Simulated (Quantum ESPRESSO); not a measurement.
**DyClO: parallel and opposed starts**

Aim: find out which collinear order of DyClO costs least.

Calculated with Quantum ESPRESSO 7.5; PBE with U = 7.5 eV on Dy f (atomic projectors); plane waves with SSSP 1.3 efficiency PBE potentials, no spin-orbit coupling.

## 1. Set-up

The structure is tetragonal, space group P4/nmm (No. 129). Conventional cell: a = 3.910 Å, b = 3.910 Å, c = 6.724 Å, α = 90.00°, β = 90.00°, γ = 90.00°. Nearest to Dy lie 4 O at 2.25 Å and 6 Cl at 3.09 to 3.62 Å and 4 Dy at 3.56 Å. Nearest to Cl lie 6 Dy at 3.09 to 3.62 Å and 4 O at 3.18 Å. O has 4 Dy at 2.25 Å nearest. Farther neighbours and most contacts between anions are not listed.

The cell comes from Materials Project 2023-11-01, a database of computed structures, and need not be the stable phase.

## 2. Run 1 (ferro ++)

The signs are those of the starting moments on the seeded atoms, the atoms that are given a moment.

pw.in reads:

```
&CONTROL
  calculation = 'scf'
  prefix = 'pwscf'
  outdir = './tmp'
  pseudo_dir = './pseudo'
  disk_io = 'nowf'
  tprnfor = .true.
  tstress = .true.
/
&SYSTEM
  ibrav = 0
  celldm(1) = 8
  nat = 6
  ntyp = 3
  ecutwfc = 55
  ecutrho = 440
  nbnd = 49
  occupations = 'smearing'
  smearing = 'fd'
  degauss = 0.00734986
  nspin = 2
  starting_magnetization(1) = 0.25
  starting_magnetization(2) = 0
  starting_magnetization(3) = 0
/
&ELECTRONS
  conv_thr = 1.2d-08
  electron_maxstep = 150
  mixing_beta = 0.3
/
ATOMIC_SPECIES
Dy    162.5000 Dy.paw.z_20.atompaw.wentzcovitch.v1.2.upf
Cl     35.4500 cl_pbe_v1.4.uspp.F.UPF
O      15.9990 O.pbe-n-kjpaw_psl.0.1.UPF
CELL_PARAMETERS alat
   0.9236482881905    0.0000000000000    0.0000000000000
   0.0000000000000    0.9236482881905    0.0000000000000
   0.0000000000000    0.0000000000000    1.5882307149354
ATOMIC_POSITIONS crystal
Dy      0.0000000000    0.5000000000    0.1668660000
Dy      0.5000000000    0.0000000000    0.8331340000
Cl      0.0000000000    0.5000000000    0.6277660000
Cl      0.5000000000    0.0000000000    0.3722340000
O       0.0000000000    0.0000000000    0.0000000000
O       0.5000000000    0.5000000000    0.0000000000
K_POINTS automatic
6 6 6 0 0 0
HUBBARD {atomic}
U Dy-4f 7.5000
```

On the command line:

```sh
> OMP_NUM_THREADS=1 mpirun -n 4 pw.x -nk 4 -in pw.in > pw.out
```

The program printed:

```text
Program PWSCF v.7.5 starts

     file Dy.paw.z_20.atompaw.wentzcovitch.v1.2.upf: wavefunction(s)  6S 0P 5D 0D 4F 0F renormalized
     file O.pbe-n-kjpaw_psl.0.1.UPF: wavefunction(s)  2P renormalized
     Message from routine setup:
     using ibrav=0 with symmetry is DISCOURAGED, use correct ibrav instead

     K-points division:     npool     =       4
     Subspace diagonalization in iterative solution of the eigenvalue problem:

     G-vector sticks info
     --------------------
     sticks:   dense  smooth     PW     G-vecs:    dense   smooth      PW
     Sum        1901     949    285               108073    38175    6141

     Using Slab Decomposition

     bravais-lattice index     =            0
     lattice parameter (alat)  =       8.0000  a.u.
     unit-cell volume          =     693.7401 (a.u.)^3
     number of atoms/cell      =            6
     number of atomic types    =            3
     number of electrons       =        66.00
     number of Kohn-Sham states=           49
     kinetic-energy cutoff     =      55.0000  Ry
     charge density cutoff     =     440.0000  Ry
     scf convergence threshold =      1.2E-08
     mixing beta               =       0.3000
     number of iterations used =            8  plain     mixing
     Exchange-correlation= SLA  PW   PBX  PBC
                           (   1   4   3   4   0   0   0)
     Hubbard projectors: atomic
     Hubbard parameters of DFT+U (Dudarev formulation) in eV:
     U(Dy-4f) =  7.5000

     Internal variables: lda_plus_u =T, lda_plus_u_kind = 0

     Internal variables: orbital_resolved =F, hub_pot_fix =F, apply_U = F

     celldm(1)=   8.000000  celldm(2)=   0.000000  celldm(3)=   0.000000
     celldm(4)=   0.000000  celldm(5)=   0.000000  celldm(6)=   0.000000

     crystal axes: (cart. coord. in units of alat)
               a(1) = (   0.923648   0.000000   0.000000 )
               a(2) = (   0.000000   0.923648   0.000000 )
               a(3) = (   0.000000   0.000000   1.588231 )

     reciprocal axes: (cart. coord. in units 2 pi/alat)
               b(1) = (  1.082663  0.000000  0.000000 )
               b(2) = (  0.000000  1.082663  0.000000 )
               b(3) = (  0.000000  0.000000  0.629631 )

     PseudoPot. # 1 for Dy read from file:
     Dy.paw.z_20.atompaw.wentzcovitch.v1.2.upf
     Pseudo is Projector augmented-wave + core cor, Zval = 20.0
     Generated using ATOMPAW code
     Shape of augmentation charge: BESSEL
     Using radial grid of 1112 points,  8 beta functions with:
                l(1) =   0
                l(2) =   0
                l(3) =   1
                l(4) =   1
                l(5) =   2
                l(6) =   2
                l(7) =   3
                l(8) =   3
     Q(r) pseudized with 0 coefficients

     PseudoPot. # 2 for Cl read from file:
     cl_pbe_v1.4.uspp.F.UPF
     Pseudo is Ultrasoft + core correction, Zval =  7.0
     Generated by new atomic code, or converted to UPF format
     Using radial grid of  909 points,  6 beta functions with:
                l(1) =   0
                l(2) =   0
                l(3) =   1
                l(4) =   1
                l(5) =   2
                l(6) =   2
     Q(r) pseudized with  8 coefficients,  rinner =    1.300   1.300   1.300
                                                       1.300   1.300

     PseudoPot. # 3 for O  read from file:
     O.pbe-n-kjpaw_psl.0.1.UPF
     Pseudo is Projector augmented-wave + core cor, Zval =  6.0
     Generated using "atomic" code by A. Dal Corso  v.5.0.99 svn rev. 10869
     Shape of augmentation charge: BESSEL
     Using radial grid of 1095 points,  4 beta functions with:
                l(1) =   0
                l(2) =   0
                l(3) =   1
                l(4) =   1
     Q(r) pseudized with 0 coefficients

     atomic species   valence    mass     pseudopotential
     Dy               20.00   162.50000     Dy( 1.00)
     Cl                7.00    35.45000     Cl( 1.00)
     O                 6.00    15.99900     O ( 1.00)

     Starting magnetic structure
     atomic species   magnetization
     Dy              0.250
     Cl              0.000
     O               0.000

     16 Sym. Ops., with inversion, found ( 8 have fractional translation)

   Cartesian axes

     site n.     atom                  positions (alat units)
         1        Dy     tau(   1) = (   0.0000000   0.4618241   0.2650217  )
         2        Dy     tau(   2) = (   0.4618241   0.0000000   1.3232090  )
         3        Cl     tau(   3) = (   0.0000000   0.4618241   0.9970372  )
         4        Cl     tau(   4) = (   0.4618241   0.0000000   0.5911935  )
         5        O      tau(   5) = (   0.0000000   0.0000000   0.0000000  )
         6        O      tau(   6) = (   0.4618241   0.4618241   0.0000000  )

     number of k points=    40  Fermi-Dirac smearing, width (Ry)=  0.0073
                       cart. coord. in units 2pi/alat
        k(    1) = (   0.0000000   0.0000000   0.0000000), wk =   0.0046296
        k(    2) = (   0.0000000   0.0000000   0.1049386), wk =   0.0092593
        k(    3) = (   0.0000000   0.0000000   0.2098771), wk =   0.0092593
        k(    4) = (   0.0000000   0.0000000  -0.3148157), wk =   0.0046296
        k(    5) = (   0.0000000   0.1804439   0.0000000), wk =   0.0185185
        [... 35 further k-points ...]

     Dense  grid:   108073 G-vectors     FFT dimensions: (  50,  50,  90)

     Smooth grid:    38175 G-vectors     FFT dimensions: (  36,  36,  60)

     Generating pointlists ...
     new r_m :   0.2196 (alat units)  1.7571 (a.u.) for type    1
     new r_m :   0.3011 (alat units)  2.4091 (a.u.) for type    2
     new r_m :   0.2196 (alat units)  1.7571 (a.u.) for type    3

     Initial potential from superposition of free atoms

     starting charge      65.9923, renormalised to      66.0000

     negative rho (up, down):  1.462E-02 1.490E-02

     STARTING HUBBARD OCCUPATIONS:

     =================== HUBBARD OCCUPATIONS ===================
     ------------------------ ATOM    1 ------------------------
     Tr[ns(  1)] (up, down, total) =   7.00000  2.00000  9.00000
     Atomic magnetic moment for atom   1 =   5.00000
     [... lines left out ...]
     ------------------------ ATOM    2 ------------------------
     Tr[ns(  2)] (up, down, total) =   7.00000  2.00000  9.00000
     Atomic magnetic moment for atom   2 =   5.00000
     [... lines left out ...]
     Number of occupied Hubbard levels =   18.0000

     Atomic wfc used for Hubbard projectors are NOT orthogonalized

     Starting wfcs are   80 randomized atomic wfcs
     Checking if some PAW data can be deallocated...

     Self-consistent Calculation

     iteration #  1     ecut=    55.00 Ry     beta= 0.30
     Davidson diagonalization with overlap
     ethr =  1.00E-02,  avg # of iterations =  2.6

     =================== HUBBARD OCCUPATIONS ===================
     ------------------------ ATOM    1 ------------------------
     Tr[ns(  1)] (up, down, total) =   7.00270  2.04509  9.04780
     Atomic magnetic moment for atom   1 =   4.95761
     [... lines left out ...]
     ------------------------ ATOM    2 ------------------------
     Tr[ns(  2)] (up, down, total) =   7.00270  2.04509  9.04780
     Atomic magnetic moment for atom   2 =   4.95761
     [... lines left out ...]
     Number of occupied Hubbard levels =   18.0956

     negative rho (up, down):  1.476E-02 1.501E-02

     total energy              =   -1704.20924975 Ry
     estimated scf accuracy    <       1.70849123 Ry

     total magnetization       =    10.00 Bohr mag/cell
     absolute magnetization    =    10.28 Bohr mag/cell

     iteration #  2     ecut=    55.00 Ry     beta= 0.30
     Davidson diagonalization with overlap
     ethr =  2.59E-03,  avg # of iterations =  2.1

     negative rho (up, down):  1.479E-02 1.502E-02

     total energy              =   -1704.78754085 Ry
     estimated scf accuracy    <       0.72714765 Ry

     total magnetization       =    10.00 Bohr mag/cell
     absolute magnetization    =    10.28 Bohr mag/cell

     iteration #  3     ecut=    55.00 Ry     beta= 0.30
     Davidson diagonalization with overlap
     ethr =  1.10E-03,  avg # of iterations =  1.6

     negative rho (up, down):  1.470E-02 1.486E-02

     total energy              =   -1705.04778802 Ry
     estimated scf accuracy    <       0.46611171 Ry

     total magnetization       =    10.00 Bohr mag/cell
     absolute magnetization    =    10.28 Bohr mag/cell

     [... further iterations left out ...]

     iteration # 17     ecut=    55.00 Ry     beta= 0.30
     Davidson diagonalization with overlap
     ethr =  1.37E-10,  avg # of iterations =  7.2

     negative rho (up, down):  1.448E-02 1.451E-02

     total energy              =   -1705.41531185 Ry
     estimated scf accuracy    <       0.00000011 Ry

     total magnetization       =    10.00 Bohr mag/cell
     absolute magnetization    =    10.16 Bohr mag/cell

     iteration # 18     ecut=    55.00 Ry     beta= 0.30
     Davidson diagonalization with overlap
     ethr =  1.37E-10,  avg # of iterations =  2.2

     negative rho (up, down):  1.448E-02 1.451E-02

     total energy              =   -1705.41531259 Ry
     estimated scf accuracy    <       0.00000006 Ry

     total magnetization       =    10.00 Bohr mag/cell
     absolute magnetization    =    10.16 Bohr mag/cell

     iteration # 19     ecut=    55.00 Ry     beta= 0.30
     Davidson diagonalization with overlap
     ethr =  9.47E-11,  avg # of iterations =  1.2

     negative rho (up, down):  1.448E-02 1.451E-02

     total energy              =   -1705.41531252 Ry
     estimated scf accuracy    <       0.00000002 Ry

     total magnetization       =    10.00 Bohr mag/cell
     absolute magnetization    =    10.16 Bohr mag/cell

     iteration # 20     ecut=    55.00 Ry     beta= 0.30
     Davidson diagonalization with overlap
     ethr =  3.15E-11,  avg # of iterations =  2.1

     negative rho (up, down):  1.448E-02 1.451E-02

     Magnetic moment per site  (integrated on atomic sphere of radius R)
     atom   1 (R=0.220)  charge= 15.8255  magn=  4.9298
     atom   2 (R=0.220)  charge= 15.8255  magn=  4.9298
     atom   3 (R=0.301)  charge=  6.6978  magn= -0.0091
     atom   4 (R=0.301)  charge=  6.6978  magn= -0.0091
     atom   5 (R=0.220)  charge=  6.1213  magn= -0.0256
     atom   6 (R=0.220)  charge=  6.1213  magn= -0.0256

     End of self-consistent calculation

     =================== HUBBARD OCCUPATIONS ===================
     ------------------------ ATOM    1 ------------------------
     Tr[ns(  1)] (up, down, total) =   7.00330  2.04180  9.04510
     Atomic magnetic moment for atom   1 =   4.96150
     [... lines left out ...]
     ------------------------ ATOM    2 ------------------------
     Tr[ns(  2)] (up, down, total) =   7.00330  2.04180  9.04510
     Atomic magnetic moment for atom   2 =   4.96150
     [... lines left out ...]
     Number of occupied Hubbard levels =   18.0902

     [... lines left out ...]
     the Fermi energy is    11.6754 ev

!    total energy              =   -1705.41531264 Ry
     estimated scf accuracy    <          7.1E-09 Ry
     smearing contrib. (-TS)   =      -0.00000000 Ry
     internal energy E=F+TS    =   -1705.41531264 Ry

     The total energy is F=E-TS. E is the sum of the following terms:
     one-electron contribution =    -430.92181962 Ry
     hartree contribution      =     249.78280312 Ry
     xc contribution           =     -90.20067541 Ry
     ewald contribution        =    -455.67709071 Ry
     Hubbard energy            =       0.02100190 Ry
     one-center paw contrib.   =    -978.41953192 Ry

     total magnetization       =    10.00 Bohr mag/cell
     absolute magnetization    =    10.15 Bohr mag/cell

     convergence has been achieved in  20 iterations

     negative rho (up, down):  1.448E-02 1.451E-02

     Forces acting on atoms (cartesian axes, Ry/au):

     atom    1 type  1   force =     0.00000000    0.00000000    0.02167545
     atom    2 type  1   force =     0.00000000    0.00000000   -0.02167545
     atom    3 type  2   force =     0.00000000    0.00000000    0.00119469
     atom    4 type  2   force =     0.00000000    0.00000000   -0.00119469
     atom    5 type  3   force =     0.00000000    0.00000000    0.00000000
     atom    6 type  3   force =     0.00000000    0.00000000    0.00000000

     Total force =     0.030700     Total SCF correction =     0.000190

     Computing stress (Cartesian axis) and pressure

     negative rho (up, down):  1.448E-02 1.451E-02
          total   stress  (Ry/bohr**3)                   (kbar)     P=       34.04
   0.00023880   0.00000000   0.00000000           35.13        0.00        0.00
   0.00000000   0.00023880   0.00000000            0.00       35.13        0.00
   0.00000000   0.00000000   0.00021668            0.00        0.00       31.88

=------------------------------------------------------------------------------=
   JOB DONE.
=------------------------------------------------------------------------------=
```

Run time: 4.1 min. Hardware: 4 MPI ranks of Arm Neoverse V2, shared host; peak memory 1.8 GiB; 17 min of CPU time.

Spin moment in the atom's sphere by atom:

| atom | spin moment in the atom's sphere (μB) |
| --- | --- |
| Dy1 | 4.93 |
| Dy2 | 4.93 |
| Cl3 | -0.01 |
| Cl4 | -0.01 |
| O5 | -0.03 |
| O6 | -0.03 |

Numbers from this step:

```
smearing term TS       : 2.90e-10 eV
pressure               : 3.405 GPa
magnetization          : 10 μB
absolute magnetization : 10.15 μB
final state            : ferromagnetic
```

(Continued in part 2 of 2.)

[Logs and program files are shortened in this print: banners, set-up blocks, solver, clock and traceback lines can be left out without a mark of their own.]

[Logs are printed without paths, hosts, clocks, repeated set-up lines and the standing remarks that a program may print on its own settings, such as how far it seeks lower states.]

[Hosts, paths, dates, database ids (printed as entryN), source tags and the programs' standing remarks are cut or masked in the printed files.]

[Where a cell is said to come from a database of computed structures, the database is the Materials Project.]
